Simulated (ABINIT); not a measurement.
**A GW chain in ABINIT: ZnSe (Stilleite)**

Wanted: ground state, empty states, screening and self-energy for ZnSe (Stilleite).

Method: PBE and many-body steps on it, plane waves, in ABINIT 10.8.3.

**The experiments to reproduce.**

- Gap 2.695 ± 0.003 eV: excitonic gap from free-exciton PL, not corrected for exciton binding; photoluminescence; 300 K; bulk crystal (Bridgman-grown crystal, polished and etched) (“Alloy Disordering Effects on the Thermal Conductivity and Energy Gap Temperature Dependence of Cd1−xZnxSe Ternary Crystals Grown by the Bridgman Method”, 2023, pmc:10253836).

## 1. The starting structure

Symmetry: F-43m, No. 216, cubic system. Conventional cell: a = 5.668 Å, b = 5.668 Å, c = 5.668 Å, α = 90.00°, β = 90.00°, γ = 90.00°. Zn has 4 Se at 2.45 Å nearest. Nearest to Se lie 4 Zn at 2.45 Å. Farther neighbours and most contacts between anions are not listed.

The cell and positions come from the Crystallography Open Database and are kept as given unless a step says otherwise.

## 2. Ground state

This step: ABINIT 10.8.3; DFT, PBE, plane waves, norm-conserving pseudopotentials.

The ground-state density comes first.

run.abi

```
acell 3*1.0 Angstrom
rprim 
  -0.000000000000 2.833800000000 2.833800000000
  2.833800000000 -0.000000000000 2.833800000000
  2.833800000000 2.833800000000 0.000000000000
ntypat 2
znucl 30 34
natom 2
typat 1 2
xred 
  0.000000000000 0.000000000000 0.000000000000
  0.250000000000 0.250000000000 0.250000000000
pp_dirpath "pseudos"
pseudos "Zn.upf, Se.upf"
ecut 48
ngkpt 6 6 6
nshiftk 1
shiftk 0 0 0
kptopt 1
chksymbreak 0
nband 27
occopt 1
tolvrs 1e-10
nstep 60
prtwf 0
optforces 0
optstress 0
indata_prefix "in"
outdata_prefix "out"
tmpdata_prefix "tmp"
```

Started as:

```sh
$ OMP_NUM_THREADS=1 mpirun -n 4 abinit run.abi > log
```

Numbers of over 12 decimals in the logs are rounded to 6 here.

Output:

```text
.Version 10.8.3 of ABINIT. v10.8.2 released Aug 2026.

 Symmetries : space group F-4 3 m (#216); Bravais cF (face-center cubic)
================================================================================
 Values of the parameters that define the memory need of the present run
     intxc =       0    ionmov =       0      iscf =       7    lmnmax =       6
     lnmax =       6     mgfft =      48  mpssoang =       3    mqgrid =    3001
     natom =       2  nloc_mem =       1    nspden =       1   nspinor =       1
    nsppol =       1      nsym =      24    n1xccc =    2501    ntypat =       2
    occopt =       1   xclevel =       2
-    mband =          27        mffmem =           1         mkmem =           4
       mpw =        4897          nfft =      110592          nkpt =          16
================================================================================
  Rough estimation (10% accuracy) of disk space for files :
================================================================================

--------------------------------------------------------------------------------
------------- Echo of variables that govern the present computation ------------
--------------------------------------------------------------------------------
 -outvars: echo values of preprocessed input variables --------
            acell      1.8897261259E+00  1.8897261259E+00  1.8897261259E+00 Bohr

      chksymbreak           0
             ecut      4.80000000E+01 Hartree
-          fftalg         312

              ixc     -101130
              kpt      0.00000000E+00  0.00000000E+00  0.00000000E+00
                       1.66666667E-01  0.00000000E+00  0.00000000E+00
                       3.33333333E-01  0.00000000E+00  0.00000000E+00
                       5.00000000E-01  0.00000000E+00  0.00000000E+00
                       1.66666667E-01  1.66666667E-01  0.00000000E+00
                       3.33333333E-01  1.66666667E-01  0.00000000E+00
                       5.00000000E-01  1.66666667E-01  0.00000000E+00
                      -3.33333333E-01  1.66666667E-01  0.00000000E+00
                      -1.66666667E-01  1.66666667E-01  0.00000000E+00
   [... 5 further rows ...]
                      -3.33333333E-01  3.33333333E-01  1.66666667E-01
                      -3.33333333E-01  5.00000000E-01  1.66666667E-01
         kptrlatt        6    0    0      0    6    0      0    0    6
          kptrlen      4.54395803E+01
P           mkmem           4
            natom           2
            nband          27
            ngfft          48      48      48
             nkpt          16
            nstep          60
             nsym          24
           ntypat           2
              occ      2.000000  2.000000  2.000000  2.000000  2.000000  2.000000
                       2.000000  2.000000  2.000000  2.000000  2.000000  2.000000
                       2.000000  2.000000  2.000000  2.000000  2.000000  2.000000
                       2.000000  2.000000  2.000000  2.000000  0.000000  0.000000
[...]
optforces           0
        optstress           0
            prtwf           0
            rprim     -0.0000000000E+00  2.8338000000E+00  2.8338000000E+00
[...]
spgroup         216

           tolvrs      1.00000000E-10

             xred      0.0000000000E+00  0.0000000000E+00  0.0000000000E+00
[...]
znucl       30.00000   34.00000

================================================================================

 chkinp: Checking input parameters for consistency.

================================================================================
== DATASET  1 ==================================================================
-   mpi_nproc: 4, omp_nthreads: 1 (-1 if OMP is not activated)

--- !DatasetInfo
iteration_state: {dtset: 1, }
dimensions: {natom: 2, nkpt: 16, mband: 27, nsppol: 1, nspinor: 1, nspden: 1, mpw: 4897, }
cutoff_energies: {ecut:  48.0, pawecutdg:  -1.0, }
electrons: {nelect:   4.40000000E+01, charge:   0.00000000E+00, occopt:   1.00000000E+00, tsmear:   1.00000000E-02, }

 Real(R)+Recip(G) space primitive vectors, cartesian coordinates (Bohr,Bohr^-1):
 R(1)=  0.0000000  5.3551059  5.3551059  G(1)= -0.0933688  0.0933688  0.0933688
 R(2)=  5.3551059  0.0000000  5.3551059  G(2)=  0.0933688 -0.0933688  0.0933688
 R(3)=  5.3551059  5.3551059  0.0000000  G(3)=  0.0933688  0.0933688 -0.0933688
 Unit cell volume ucvol=  3.0713845E+02 bohr^3
 Angles (23,13,12)=  6.00000000E+01  6.00000000E+01  6.00000000E+01 degrees

 getcut: wavevector=  0.0000  0.0000  0.0000  ngfft=  48  48  48
         ecut(hartree)=     48.000   => boxcut(ratio)=   2.03223

--- Pseudopotential description ------------------------------------------------
- Zn Generated using ONCVPSP code by D. R. Hamann
- 30.00000  20.00000  171031                  znucl, zion, pspdat
12 -101130 2 -1 1326                          pspcod,pspxc,lmax,lloc,mmax
     nproj     2     2     2
  pspatm : epsatm=   26.68164218
         --- l  ekb(1:nproj) -->
[...]
pspatm: atomic psp has been read  and splines computed

- Se Generated using ONCVPSP code by D. R. Hamann
- 34.00000  24.00000  171031                  znucl, zion, pspdat
12 -101130 2 -1 1214                          pspcod,pspxc,lmax,lloc,mmax
     nproj     2     2     2
  pspatm : epsatm=   25.39064422
         --- l  ekb(1:nproj) -->
[...]
pspatm: atomic psp has been read  and splines computed

   2.29118060E+03                                ecore*ucvol(ha*bohr**3)
--------------------------------------------------------------------------------

_setup2: Arith. and geom. avg. npw (full set) are    4879.338    4879.326

================================================================================

--- !BeginCycle
iteration_state: {dtset: 1, }
solver: {iscf: 7, nstep: 60, nline: 4, wfoptalg: 0, }
tolerances: {tolvrs: 1.00E-10, }

     iter   Etot(hartree)      deltaE(h)  residm     vres2
 ETOT  1  -544.98635842320    -5.450E+02 9.114E-01 4.653E+03
 ETOT  2  -546.40203433041    -1.416E+00 4.210E-02 7.770E+03
 ETOT  3  -547.23845527222    -8.364E-01 1.312E-02 1.052E+03
 ETOT  4  -547.31149392204    -7.304E-02 4.016E-03 3.977E+02
 ETOT  5  -547.35013234238    -3.864E-02 2.241E-03 5.298E+01
 ETOT  6  -547.35602524963    -5.893E-03 8.103E-04 1.388E+00
 ETOT  7  -547.35612893251    -1.037E-04 1.448E-04 3.923E-01
 ETOT  8  -547.35617116759    -4.224E-05 4.337E-05 4.472E-02
 ETOT  9  -547.35617617370    -5.006E-06 1.082E-05 5.496E-03
 ETOT 10  -547.35617686684    -6.931E-07 3.919E-06 5.544E-07
 ETOT 11  -547.35617686708    -2.417E-10 1.219E-06 1.127E-07
 ETOT 12  -547.35617686712    -3.763E-11 4.599E-07 6.262E-09
 ETOT 13  -547.35617686715    -2.808E-11 1.480E-07 2.773E-10
 ETOT 14  -547.35617686716    -1.398E-11 5.597E-08 1.371E-11

 At SCF step   14       vres2   =  1.37E-11 < tolvrs=  1.00E-10 =>converged.

--- !ResultsGS
iteration_state: {dtset: 1, }
comment   : Summary of ground state results
lattice_vectors:
- [ -0.0000000,   5.3551059,   5.3551059, ]
- [  5.3551059,  -0.0000000,   5.3551059, ]
- [  5.3551059,   5.3551059,   0.0000000, ]
lattice_lengths: [   7.57326,    7.57326,    7.57326, ]
lattice_angles: [ 60.000,  60.000,  60.000, ] # degrees, (23, 13, 12)
lattice_volume:   3.0713845E+02
convergence: {deltae: -1.398E-11, res2:  1.371E-11, residm:  5.597E-08, diffor:  0.000E+00, }
etotal    :  -5.47356177E+02
entropy   :   0.00000000E+00
fermie    :   1.53041323E-01
cartesian_stress_tensor: null
pressure_GPa: null
xred      :
- [  0.0000E+00,   0.0000E+00,   0.0000E+00, Zn]
- [  2.5000E-01,   2.5000E-01,   2.5000E-01, Se]
cartesian_forces: null
force_length_stats: {min: null, max: null, mean: null, }

 Integrated electronic density in atomic spheres:
 ------------------------------------------------
 Atom  Sphere_radius  Integrated_density
    1        2.00000         18.11040736
    2        2.00000         21.26036845
================================================================================

 ----iterations are completed or convergence reached----

 Mean square residual over all n,k,spin=   12.957E-11; max=  55.966E-09
 reduced coordinates (array xred) for    2 atoms
       0.000000000000      0.000000000000      0.000000000000
       0.250000000000      0.250000000000      0.250000000000
 rms dE/dt=  0.0000E+00; max dE/dt=  0.0000E+00; dE/dt below (all hartree)
    1       0.000000000000      0.000000000000      0.000000000000
    2       0.000000000000      0.000000000000      0.000000000000

 cartesian coordinates (angstrom) at end:
    1      0.000000     0.000000     0.000000
    2      1.416900     1.416900     1.416900
 length scales=  1.889726125908  1.889726125908  1.889726125908 bohr
              =  1.000000000000  1.000000000000  1.000000000000 angstroms
 prteigrs : about to open file out_EIG
 Fermi (or HOMO) energy (hartree) =   0.15304   Average Vxc (hartree)=  -0.36195
 Eigenvalues (hartree) for nkpt=  16  k points:
 kpt#   1, nband= 27, wtk=  0.00463, kpt=  0.0000  0.0000  0.0000 (reduced coord)
  -7.46293   -5.23849   -5.23849   -5.23849   -4.44962   -2.76502   -2.76502   -2.76502
  -1.56976   -1.56976   -1.56976   -1.56961   -1.56961   -0.33425   -0.08738   -0.08738
  -0.08738   -0.07385   -0.07385    0.15304    0.15304    0.15304    0.20039    0.36671
   0.36671    0.36671    0.51812
 prteigrs : prtvol=0 or 1, do not print more k-points.

--- !EnergyTerms
iteration_state     : {dtset: 1, }
comment             : Components of total free energy in Hartree
kinetic             :  2.38673621230762E+02
hartree             :  2.29158838384487E+02
xc                  : -5.13331538891217E+01
Ewald energy        : -2.44845014170202E+02
psp_core            :  7.45976485783275E+00
local_psp           : -5.91683585332825E+02
non_local_psp       : -1.34786647948093E+02
total_energy        : -5.47356176867160E+02
total_energy_eV     : -1.48943203428558E+04
band_energy         : -8.85655578376508E+01

== END DATASET(S) ==============================================================
================================================================================

 -outvars: echo values of variables after computation  --------
           etotal     -5.4735617687E+02
            nband          27
             nkpt          16
          spgroup         216
 [... the other variables as echoed above ...]

 Calculation completed.
```

Wall time 28 s (4 MPI ranks of Arm Neoverse V1, shared host); peak memory 0.36 GiB.

This step gave:

| Item | Value |
| --- | --- |
| total energy | -14894.3203 eV |
| gap | 1.288 eV |
| k of the valence top | 0, 0, 0 |
| k of the conduction bottom | 0, 0, 0 |
| least direct gap | 1.288 eV |

The gap is direct, at Γ.

(Continued in part 2 of 3.)

[Paths, hosts, dates, memory and timing lines, banners, echoed tables and standing remarks are left out of the program output.]

[Logs are printed without paths, hosts, clocks, repeated set-up lines and the standing remarks that a program may print on its own settings, such as how far it seeks lower states.]

[Runs of the session that timed out or met a known fault of the program may be left out.]

[Hosts, paths, dates, database ids (printed as entryN), source tags and the programs' standing remarks are cut or masked in the printed files.]

[G0W0 gaps are taken among the corrected bands and points alone; a level outside them can change the order at an edge.]

[Where the unnamed code stands beside ABINIT at settings called matched, ABINIT's density can come from a denser mesh and the files from another edition; pairs whose starting gaps differed by over 0.03 eV were left out, so agreement reads better than it is.]
